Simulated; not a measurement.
**The substitutional impurity Ru_Al in AlN (F-43m) at charge +2**

One charge state (+2) of a substitutional impurity in AlN (F-43m), run in a cell of 54 host atoms with 1 Al taken out and 1 Ru put in.

Method: plane-wave PAW DFT, r2SCAN; relaxation and single points of a defect supercell at fixed charge in a uniform background.

### 1. Set-up

The cell holds 54 atoms: 26 Al, 27 N and 1 Ru. Its edges and angles: a = 9.269 Å, b = 9.269 Å, c = 9.269 Å, α = 60.0°, β = 60.0°, γ = 60.0°. It derives from AlN (space group F-43m). Nearest the centre at fractional (0.333, 0.667, 0.667): Ru35 at 0.00 Å, N34 at 1.89 Å, N30 at 1.89 Å, N18 at 1.89 Å, N36 at 1.89 Å, Al23 at 3.09 Å, Al31 at 3.09 Å, Al5 at 3.09 Å. The cell carries charge +2.

Coordinates:

```xyz
54
Lattice="0.0000 6.5542 6.5542 6.5542 0.0000 6.5542 6.5542 6.5542 0.0000" Properties=species:S:1:pos:R:3 pbc="T T T"
Al    0.0000    0.0000    0.0000
N     1.0924    1.0924    1.0924
Al    2.1847    2.1847    0.0000
N     3.2771    3.2771    1.0924
Al    4.3695    4.3695    0.0000
N     5.4618    5.4618    1.0924
Al    2.1847    0.0000    2.1847
N     3.2771    1.0924    3.2771
Al    4.3695    2.1847    2.1847
N     5.4618    3.2771    3.2771
Al    6.5542    4.3695    2.1847
N     7.6466    5.4618    3.2771
Al    4.3695    0.0000    4.3695
N     5.4618    1.0924    5.4618
Al    6.5542    2.1847    4.3695
N     7.6466    3.2771    5.4618
Al    8.7389    4.3695    4.3695
N     9.8313    5.4618    5.4618
Al    0.0000    2.1847    2.1847
N     1.0924    3.2771    3.2771
Al    2.1847    4.3695    2.1847
N     3.2771    5.4618    3.2771
Al    4.3695    6.5542    2.1847
N     5.4618    7.6466    3.2771
Al    2.1847    2.1847    4.3695
N     3.2771    3.2771    5.4618
Al    4.3695    4.3695    4.3695
N     5.4618    5.4618    5.4618
Al    6.5542    6.5542    4.3695
N     7.6466    7.6466    5.4618
Al    4.3695    2.1847    6.5542
N     5.4618    3.2771    7.6466
Al    6.5542    4.3695    6.5542
N     7.6466    5.4618    7.6466
Ru    8.7389    6.5542    6.5542
N     9.8313    7.6466    7.6466
Al    0.0000    4.3695    4.3695
N     1.0924    5.4618    5.4618
Al    2.1847    6.5542    4.3695
N     3.2771    7.6466    5.4618
Al    4.3695    8.7389    4.3695
N     5.4618    9.8313    5.4618
Al    2.1847    4.3695    6.5542
N     3.2771    5.4618    7.6466
Al    4.3695    6.5542    6.5542
N     5.4618    7.6466    7.6466
Al    6.5542    8.7389    6.5542
N     7.6466    9.8313    7.6466
Al    4.3695    4.3695    8.7389
N     5.4618    5.4618    9.8313
Al    6.5542    6.5542    8.7389
N     7.6466    7.6466    9.8313
Al    8.7389    8.7389    8.7389
N     9.8313    9.8313    9.8313
```

Screening for the image-charge correction: ε∞ = 4.64, ε0 = 8.51, computed on the host (DFPT, PBEsol, on the r2SCAN cell), and a cell off the functional's own equilibrium shifts the ionic part.

The cell's shortest repeat is 9.3 Å.

The total moment is held at 1 μB.

### 2. Relaxation, r2SCAN

Random displacements of about 0.05 Å break the site symmetry at the start, so that the relaxation can reach a distorted minimum if there is one. Forces are taken at one point at (¼, ¼, ¼). The cell holds 2 electrons fewer than the neutral one, with a uniform background that keeps it neutral on the whole. The electron count is odd, so at least one spin is unpaired; this run locks the moment at 1 μB.

Contents of qp2_M1.relax/input.yaml:

```yaml
crystal:
  lattice:
    - [0.0, 6.55418986, 6.55418986]
    - [6.55418986, 0.0, 6.55418986]
    - [6.55418986, 6.55418986, 0.0]
  atoms:
    - { symbol: Al, position: [0.0, 0.0, 0.0] }
    - { symbol: "N", position: [0.08333333, 0.08333333, 0.08333333] }
    - { symbol: Al, position: [0.0, 0.0, 0.33333333] }
    - { symbol: "N", position: [0.08333333, 0.08333333, 0.41666667] }
    - { symbol: Al, position: [0.0, 0.0, 0.66666667] }
    - { symbol: "N", position: [0.08333333, 0.08333333, 0.75] }
    - { symbol: Al, position: [0.0, 0.33333333, 0.0] }
    - { symbol: "N", position: [0.08333333, 0.41666667, 0.08333333] }
    - { symbol: Al, position: [0.0, 0.33333333, 0.33333333] }
    - { symbol: "N", position: [0.08333333, 0.41666667, 0.41666667] }
    - { symbol: Al, position: [0.0, 0.33333333, 0.66666667] }
    - { symbol: "N", position: [0.08333333, 0.41666667, 0.75] }
    - { symbol: Al, position: [0.0, 0.66666667, 0.0] }
    - { symbol: "N", position: [0.08333333, 0.75, 0.08333333] }
    - { symbol: Al, position: [0.0, 0.66666667, 0.33333333] }
    - { symbol: "N", position: [0.08333333, 0.75, 0.41666667] }
    - { symbol: Al, position: [0.0, 0.66666667, 0.66666667] }
    - { symbol: "N", position: [0.08333333, 0.75, 0.75] }
    - { symbol: Al, position: [0.33333333, 0.0, 0.0] }
    - { symbol: "N", position: [0.41666667, 0.08333333, 0.08333333] }
    - { symbol: Al, position: [0.33333333, 0.0, 0.33333333] }
    - { symbol: "N", position: [0.41666667, 0.08333333, 0.41666667] }
    - { symbol: Al, position: [0.33333333, 0.0, 0.66666667] }
    - { symbol: "N", position: [0.41666667, 0.08333333, 0.75] }
    - { symbol: Al, position: [0.33333333, 0.33333333, 0.0] }
    - { symbol: "N", position: [0.41666667, 0.41666667, 0.08333333] }
    - { symbol: Al, position: [0.33333333, 0.33333333, 0.33333333] }
    - { symbol: "N", position: [0.41666667, 0.41666667, 0.41666667] }
    - { symbol: Al, position: [0.33333333, 0.33333333, 0.66666667] }
    - { symbol: "N", position: [0.41666667, 0.41666667, 0.75] }
    - { symbol: Al, position: [0.33333333, 0.66666667, 0.0] }
    - { symbol: "N", position: [0.41666667, 0.75, 0.08333333] }
    - { symbol: Al, position: [0.33333333, 0.66666667, 0.33333333] }
    - { symbol: "N", position: [0.41666667, 0.75, 0.41666667] }
    - { symbol: Ru, position: [0.33333333, 0.66666667, 0.66666667], spin: 1.0 }
    - { symbol: "N", position: [0.41666667, 0.75, 0.75] }
    - { symbol: Al, position: [0.66666667, 0.0, 0.0] }
    - { symbol: "N", position: [0.75, 0.08333333, 0.08333333] }
    - { symbol: Al, position: [0.66666667, 0.0, 0.33333333] }
    - { symbol: "N", position: [0.75, 0.08333333, 0.41666667] }
    - { symbol: Al, position: [0.66666667, 0.0, 0.66666667] }
    - { symbol: "N", position: [0.75, 0.08333333, 0.75] }
    - { symbol: Al, position: [0.66666667, 0.33333333, 0.0] }
    - { symbol: "N", position: [0.75, 0.41666667, 0.08333333] }
    - { symbol: Al, position: [0.66666667, 0.33333333, 0.33333333] }
    - { symbol: "N", position: [0.75, 0.41666667, 0.41666667] }
    - { symbol: Al, position: [0.66666667, 0.33333333, 0.66666667] }
    - { symbol: "N", position: [0.75, 0.41666667, 0.75] }
    - { symbol: Al, position: [0.66666667, 0.66666667, 0.0] }
    - { symbol: "N", position: [0.75, 0.75, 0.08333333] }
    - { symbol: Al, position: [0.66666667, 0.66666667, 0.33333333] }
    - { symbol: "N", position: [0.75, 0.75, 0.41666667] }
    - { symbol: Al, position: [0.66666667, 0.66666667, 0.66666667] }
    - { symbol: "N", position: [0.75, 0.75, 0.75] }
  host:
    repeats: [3, 3, 3]
    atoms:
      - { symbol: Al, position: [0.0, 0.0, 0.0] }
      - { symbol: "N", position: [0.25, 0.25, 0.25] }
total_charge: 2
basis:
  ecutwfc: 500
  xc_grid: 2
hamiltonian:
  xc: r2scan
  pseudopotentials: { kind: paw, paw: { folder: soft_1 } }
kpoints:
  mp_grid: { grid: [1, 1, 1], shift: [0.25, 0.25, 0.25] }
magnetization:
  spin_polarized: true
  initial_magnetization: 1
  spin_locking: { lock_magnetization: hard }
scf:
  occupations: { method: fixed }
  max_iter: 100
output:
  forces: true
  charged_corrections:
    epsilon: 4.64
    static_epsilon: 8.51
    defect_position: [0.333333, 0.666667, 0.666667]
relax:
  f_tol: 0.02
  max_steps: 80
  random_displacement: { amplitude: 0.05, seed: 7769 }
checkpoint:
  write: "../qp2_M1.relax.run"
  compress: false
  write_wavefunctions: true
  write_every: 100000
```

Launch:

```bash
$ dft run input.yaml --threads 4 --pin off --max-ram 7536MiB --backend cpu --events-out ev --progress --plain --runs-dir out
```

Numbers of over 12 decimals in the logs are rounded to 6 here.

The log of the run:

```text
[... repeated set-up lines and file paths are left out, and long positions are rounded to six places ...]
Warning: This run holds its total moment fixed (magnetization.spin_locking.lock_magnetization: hard) and mixes its density by anderson or broyden (scf.mixing.algorithm, typed or taken by auto). [...]
Engine: dft, aarch64-unknown-linux-gnu
Pseudopotentials: kind: paw
Pseudopotential: Al, paw, valence charge 3, recommended cutoff 500 eV (meta_gga), soft_1/Al.paw
Pseudopotential: N, paw, valence charge 5, recommended cutoff 500 eV (meta_gga), soft_1/N.paw
Pseudopotential: Ru, paw, valence charge 16, recommended cutoff 500 eV (meta_gga), soft_1/Ru.paw
Functional definition: r2SCAN
  parameter k0 = 0.174
  parameter k1 = 0.065
  parameter a1 = 4.9479
  exchange = r2scan_x(k0 = k0, k1 = k1, a1 = a1)
  correlation = r2scan_c
Crystal: 54 atoms, lattice volume = 563.102 Å³
Basis set: ecut = 500 eV, 14331 PW (Γ), exchange–correlation on 144×144×144 points (8 copies of the dense FFT grid, shifted against one another)
Bands: 168, of which v1, the nominal top of the filled ones, is band 114 counted from 1 (113 counted from 0)
Symmetry: 1 space group operations
k-points: 1
Non-local potential: Al, projectors of the file, l = 0: 2, l = 1: 2, l = 2: 1
Non-local potential: N, projectors of the file, l = 0: 2, l = 1: 2, l = 2: 1
Non-local potential: Ru, projectors of the file, l = 0: 3, l = 1: 2, l = 2: 2, l = 3: 1
PAW form: soft (Blöchl's): semilocal exchange-correlation on the pseudo side does not see the compensation charge
PAW frozen core: Al, regenerated for the run's functional (the file was generated under x = pbe(κ = 0.804, μ = 0.219515), c = pbe(β = 0.066725))
PAW frozen core: N, regenerated for the run's functional (the file was generated under x = pbe(κ = 0.804, μ = 0.219515), c = pbe(β = 0.066725))
PAW frozen core: Ru, regenerated for the run's functional (the file was generated under x = pbe(κ = 0.804, μ = 0.219515), c = pbe(β = 0.066725))
PAW one-centre angular grid: Al, 302 points (default); XC on 160 Gauss nodes
PAW one-centre angular grid: N, 302 points (default); XC on 160 Gauss nodes
PAW one-centre angular grid: Ru, 590 points (default); XC on 160 Gauss nodes
Initial density: superposition of atomic densities (chi_scale 0.1, normalization cell, long waves kept (reshape's long-wave potential 0.03 eV rms))
Starting moments: Σ|m| = 1 μB on 1 of 54 sites
Initial wavefunctions: pseudopotential atomic-orbital guess
Functional: x = r2scan, c = r2scan; τ floored in thin density (d = 2e-4 eV/Å³)
SCF iter   1: F=—  HF=-30461.512887 eV  |F-HF|=—  |Δ(HF+E_count)|=         —  Δρ=7.57e-2 (↑7.57e-2 ↓7.51e-2)  dr2=1.62e2  dr2_τ=4.14e0  dr2_m=2.70e-1  M=1.000 μB ∫|m|=1.123 μB  β_m=1.20  ethr=3.10e-3  ⟨swp⟩=5.0  Hψ=1065  notcnv=0  defer=102
preconditioner: auto → Resta (q_TF=auto, 2.345 Å⁻¹)  ε∞=3.4  [insulator: Δε(μ)=0.025 eV  Ē_g=14.990 eV  n_scr=112 (ndim 8)  ℏωp=23.2 eV  f_vac=0.000  ε∞_Penn≈3.4]
spin=Collinear: Resta preconditioning applied to the charge; magnetization (m = ρ↑ − ρ↓) channel mixes plain (no charge-response kernel on spin).
SCF iter   2: F=—  HF=-30429.500195 eV  |F-HF|=—  |Δ(HF+E_count)|=    3.20e1  Δρ=3.71e-2 (↑3.71e-2 ↓3.68e-2)  dr2=3.81e1  dr2_τ=5.04e-1  dr2_m=1.15e-2  M=1.000 μB ∫|m|=1.173 μB  β_m=1.20  ethr=3.10e-3  ⟨swp⟩=3.0  Hψ=596  notcnv=0  defer=103  κ⁻¹=1.0e0(r=1)
SCF iter   3: F=—  HF=-30424.847918 eV  |F-HF|=—  |Δ(HF+E_count)|=    4.65e0  Δρ=1.96e-2 (↑1.93e-2 ↓1.96e-2)  dr2=6.55e0  dr2_τ=7.22e-2  dr2_m=3.12e-3  M=1.000 μB ∫|m|=1.188 μB  β_m=1.20  ethr=3.10e-3  ⟨swp⟩=2.0  Hψ=568  notcnv=0  defer=102  κ⁻¹=8.5e-2(r=2)
SCF iter   4: F=—  HF=-30425.296685 eV  |F-HF|=—  |Δ(HF+E_count)|=   4.49e-1  Δρ=1.25e-2 (↑1.25e-2 ↓1.25e-2)  dr2=1.87e0  dr2_τ=2.59e-2  dr2_m=1.27e-3  M=1.000 μB ∫|m|=1.178 μB  β_m=1.20  ethr=2.89e-3  ⟨swp⟩=3.0  Hψ=584  notcnv=0  defer=102  κ⁻¹=8.6e-3(r=3)
SCF iter   5: F=—  HF=-30425.446944 eV  |F-HF|=—  |Δ(HF+E_count)|=   1.50e-1  Δρ=5.77e-3 (↑5.68e-3 ↓5.77e-3)  dr2=3.75e-1  dr2_τ=9.08e-3  dr2_m=1.43e-3  M=1.000 μB ∫|m|=1.162 μB  β_m=1.20  ethr=8.26e-4  ⟨swp⟩=2.0  Hψ=242  notcnv=0  defer=105  κ⁻¹=3.7e-3(r=4)
SCF iter   6: F=—  HF=-30425.488828 eV  |F-HF|=—  |Δ(HF+E_count)|=   4.19e-2  Δρ=1.26e-3 (↑1.14e-3 ↓1.26e-3)  dr2=1.86e-2  dr2_τ=3.76e-4  dr2_m=1.09e-4  M=1.000 μB ∫|m|=1.152 μB  β_m=1.20  ethr=1.65e-4  ⟨swp⟩=3.0  Hψ=436  notcnv=0  defer=105  κ⁻¹=2.8e-4(r=5)
SCF iter   7: F=—  HF=-30425.491710 eV  |F-HF|=—  |Δ(HF+E_count)|=   2.88e-3  Δρ=7.69e-4 (↑7.57e-4 ↓7.69e-4)  dr2=6.27e-3  dr2_τ=1.19e-4  dr2_m=1.49e-5  M=1.000 μB ∫|m|=1.152 μB  β_m=1.20  ethr=8.19e-6  ⟨swp⟩=2.0  Hψ=406  notcnv=0  defer=105  κ⁻¹=4.6e-5(r=6)
SCF iter   8: F=—  HF=-30425.492834 eV  |F-HF|=—  |Δ(HF+E_count)|=   1.12e-3  Δρ=3.58e-4 (↑3.58e-4 ↓3.40e-4)  dr2=1.47e-3  dr2_τ=2.17e-5  dr2_m=8.03e-6  M=1.000 μB ∫|m|=1.151 μB  β_m=1.20  ethr=2.76e-6  ⟨swp⟩=2.0  Hψ=564  notcnv=0  defer=105  κ⁻¹=4.1e-6(r=7)
SCF iter   9: F=—  HF=-30425.493384 eV  |F-HF|=—  |Δ(HF+E_count)|=   5.50e-4  Δρ=2.65e-4 (↑1.05e-4 ↓2.65e-4)  dr2=3.15e-4  dr2_τ=8.39e-6  dr2_m=6.15e-5  M=1.000 μB ∫|m|=1.151 μB  β_m=1.20  ethr=6.46e-7  ⟨swp⟩=2.0  Hψ=467  notcnv=0  defer=105  κ⁻¹=1.2e-6(r=8)
[...]
relax step   8: F+E_penalty+E_count = -30427.76102139 eV  Δ(F+E_penalty+E_count) = -1.351e-4 eV  max|allowed force component| = 7.717e-3 eV/Å  Δτ_max = 0.0029 Å  (9 SCF iters, accepted)
[...]
relax step   9: F+E_penalty+E_count = -30427.76104035 eV  Δ(F+E_penalty+E_count) = -1.895e-5 eV  max|allowed force component| = 2.726e-3 eV/Å  Δτ_max = 0.0009 Å  (8 SCF iters, accepted)
NSCF: frozen V_eff on 1 k-points
the band table was solved once a step of the walk had ended and its energy, with any forces and stress, was formed, with the checks that follow a solve (1915 applications of the Hamiltonian). They found nothing against the state; [...]
iter 1 solved again at ethr=1.92e-11 eV; its pass at ethr=3.10e-3 eV (dr2=4.36e-8 eV) is discarded
SCF iter   1: F=—  HF=-30427.761040 eV  |F-HF|=—  |Δ(HF+E_count)|=         —  Δρ=1.97e-6 (↑1.94e-6 ↓1.97e-6)  dr2=4.36e-8  dr2_τ=6.73e-10  dr2_m=2.46e-10  M=1.000 μB ∫|m|=1.151 μB  β_m=1.20  ethr=1.92e-11  ⟨swp⟩=1.0  Hψ=940  notcnv=0
SCF iter   2: F=-30427.761040 eV  HF=-30427.761040 eV  |F-HF|=6.66e-9  |Δ(HF+E_count)|=   5.37e-9  Δρ=1.40e-6 (↑1.40e-6 ↓1.39e-6)  dr2=2.30e-8  dr2_τ=2.73e-10  dr2_m=3.37e-11  M=1.000 μB ∫|m|=1.151 μB  ethr=1.92e-11  ⟨swp⟩=3.0  Hψ=685  notcnv=0
SCF 10 converged in 2 iterations: F = -30427.761040 eV  dr2 = 2.30e-8
NSCF: frozen V_eff on 1 k-points
the band table was solved once a step of the walk had ended and its energy, with any forces and stress, was formed, with the checks that follow a solve (1312 applications of the Hamiltonian). They found nothing against the state; [...]
SCF converged after 2 iterations
Stability not checked: this state was not tested for a lower state beside it, because the mixer in use, unlike msr1, does not test its closes by its own steps (another_mixer; see scf.mixing.algorithm and scf.lower_state_search)
Magnetization: 1.0000 μB (114.0000 up, 113.0000 down)
Absolute magnetization: 1.1550 μB (∫|ρ↑−ρ↓|, with the PAW one-centre terms)
Spin contamination: 0.0046 ħ² per cell (⟨S²⟩ above its minimum at these occupations)
Per-site moments (μB) at R_I (Å): [(-3.4658038794488903e-6, 0.777396), (-9.9865952936946e-5, 0.774657), (2.744410572653645e-6, 0.777097), [... 51 left out ...]
Free energy (F): -30427.761040 eV
Harris-Foulkes:  -30427.761040 eV  (|F-HF|=6.66e-9)
Internal energy: -30427.761040 eV  (E = F + TS)
E sigma→0 (E₀):  -30427.761040 eV
Fermi energy:    8.157716 (↑ 7.903162, ↓ 8.157716) eV
--- Per-component energies (eV) ---
  E_band       = 34.233121
  E_kinetic    = 4665.483209
  E_local      = -8610.070290  (includes V_loc(G=0)·N_el)
  E_nonlocal   = 1578.388840
  E_hartree    = 3262.801235
  E_xc         = -2704.445859
  E_vxc        = -3356.093183  (∫ρ·V_xc dr)
  E_paw        = -19377.114567  (= ΣΔE_a)
  E_vpaw       = -952.617298  (= ΣTr[D̂ρ^β])
  E_aug_tail   = 0.000310  (compensation charges beyond the density's cutoff)
  E_vtau       = 183.538462  (kinetic-family band-sum trace: ∫τ·v_τ [+ j·A + Jᵃ·Aᵃ] dr)
  E_ewald      = -9240.131905
  E_core_change = -2.672012  (= ΣΔE_core)
  E_smearing   = -0.000000  (= −TS)
  E_closure    = -0.000000  (closes the sum)
  E_deformation_potential = 34.994602  (in the stress; not in F)
  Σ components = -30427.761040   (vs F -30427.761040, Δ=0.00e0)
--- Forces (eV/Å), atoms counted from 1 ---
  atom   1  Al    -0.00047360     0.00008475    -0.00012477
  atom   2  N     -0.00080415     0.00066178     0.00067184
  [... 2 atoms left out ...]
  atom   5  Al     0.00073919     0.00169813    -0.00037736
  [... 7 atoms left out ...]
  atom  13  Al     0.00100681     0.00067690    -0.00084243
  [... 4 atoms left out ...]
  atom  18  N     -0.00068528     0.00001391     0.00130751
  [... 4 atoms left out ...]
  atom  23  Al    -0.00092735     0.00241165    -0.00162818
  [... 6 atoms left out ...]
  atom  30  N     -0.00020625    -0.00054667     0.00045296
  atom  31  Al    -0.00035416     0.00075398     0.00022699
  [... 2 atoms left out ...]
  atom  34  N     -0.00049697    -0.00055779    -0.00080488
  atom  35  Ru    -0.00075690     0.00326759    -0.00060353
  atom  36  N      0.00195153    -0.00011430     0.00149445
  [... 16 atoms left out ...]
  atom  53  Al    -0.00021116     0.00217958     0.00045655
  [... 1 atom left out ...]
  max |Σ_I F_I| component: 2.94e-2 eV/Å
--- Charged-cell corrections in eV (Makov–Payne, q = +2.000 e, ε = 8.510) ---
  F (periodic)     = -30427.761040  (uncorrected; the corrections below are reported, never added to it)
  E_corr1          = +1.183667  (monopole, q²α_M/2εL)
  F Makov-Payne    = -30426.577373  (F + E_corr1; no measured alignment; for a localised charge, not one spread in a band: unchecked)
  no potential alignment in this run, which stands beside a crystal: run the host's input off dft write-host-input, and read the two finished runs by dft place-levels (neither reads a slab, a wire or a sheet, whose cell leaves a vacuum)
--- Band table (eV) ---
  k-point 0 ↑: bands = ["-68.1736", "-37.9838", "-37.2097", "-37.1921", [... 160 left out ...] "18.2543", "18.3585", "18.4105", "18.4252"]
  k-point 0 ↓: bands = ["-67.5392", "-36.8873", "-36.7492", "-36.7296", [... 160 left out ...] "18.2830", "18.3757", "18.4383", "18.4456"]
--- Relaxed structure (9 steps of the walk, 7 accepted, 0 SCFs on fresh bases) ---
  F+E_penalty+E_count = -30427.76104035 eV   max|allowed force component| = 2.726e-3 eV/Å
  atoms:
    - { symbol: Al, position: [-0.001952, 0.001627, 0.000766] }
    - { symbol: N, position: [0.082566, 0.084237, 0.083480] }
    [... 2 atoms left out ...]
    - { symbol: Al, position: [-0.003391, 0.010061, 0.663490] }
    [... 7 atoms left out ...]
    - { symbol: Al, position: [-0.004209, 0.665261, 0.007524] }
    [... 4 atoms left out ...]
    - { symbol: N, position: [0.078713, 0.753422, 0.748685] }
    [... 4 atoms left out ...]
    - { symbol: Al, position: [0.330253, 0.007319, 0.664379] }
    [... 6 atoms left out ...]
    - { symbol: N, position: [0.419086, 0.413650, 0.753244] }
    - { symbol: Al, position: [0.328689, 0.664393, 0.008170] }
    [... 2 atoms left out ...]
    - { symbol: N, position: [0.414516, 0.753432, 0.412908] }
    - { symbol: Ru, position: [0.331460, 0.665775, 0.665667] }
    - { symbol: N, position: [0.417419, 0.747550, 0.751543] }
    [... 16 atoms left out ...]
    - { symbol: Al, position: [0.674025, 0.664392, 0.662819] }
    [... 1 atom left out ...]
```

Run time: 3.8 min. Hardware: 4 threads of Arm Neoverse V1, shared host; peak memory 1.9 GiB.

The steps of the relaxation:

```tsv
step	energy less that of the first step (eV)	largest force component (eV/Å)
1	0.0000	2.3359
2	-1.6742	1.1225
3	-1.4819	1.8368
4	-2.2546	0.2559
5	-2.2665	0.0714
6	-2.2662	0.0734
7	-2.2674	0.0174
8	-2.2675	0.0077
9	-2.2675	0.0027
```

Relaxation steps 3, 6 were tried and not accepted.

The atoms that moved most (Å, from the sites as typed, ahead of the random displacement, the mean shift of all atoms taken out):

```tsv
atom	dx	dy	dz	length
Al25	0.047	0.040	-0.042	0.074
Al47	-0.042	0.040	0.047	0.074
Al17	-0.041	-0.043	-0.045	0.074
Al33	-0.045	-0.043	-0.041	0.074
Al5	0.041	-0.036	0.045	0.071
Al21	0.045	-0.036	0.041	0.071
Al53	-0.044	0.030	0.035	0.064
Al31	0.035	0.030	-0.044	0.064
```

The largest force component ends at 0.0027 eV/Å, within the tolerance of 0.02 eV/Å. The energy fell by 2.27 eV, counted from the randomly displaced start.

Neighbours of Ru35 at the end:

```tsv
atom	distance (Å)
N30	1.909
N18	1.913
N34	1.913
N36	1.919
Al29	3.123
Al17	3.132
Al33	3.132
Al13	3.140
Al51	3.141
Al25	3.145
Al47	3.145
Al5	3.148
Al21	3.148
Al23	3.154
Al31	3.156
Al53	3.156
```

(Continued in part 2 of 2.)

[Logs are printed without paths, hosts, clocks, repeated set-up lines and the standing remarks that a program may print on its own settings, such as how far it seeks lower states.]

[Hosts, paths, dates, database ids (printed as entryN), source tags and the programs' standing remarks are cut or masked in the printed files.]

[A defect's name tells the site on which it was built; relaxed atoms can leave that site.]

[For some hosts the program warned that the k-mesh of the response run may be too coarse for force constants and the static dielectric constant; such warnings are not shown here.]
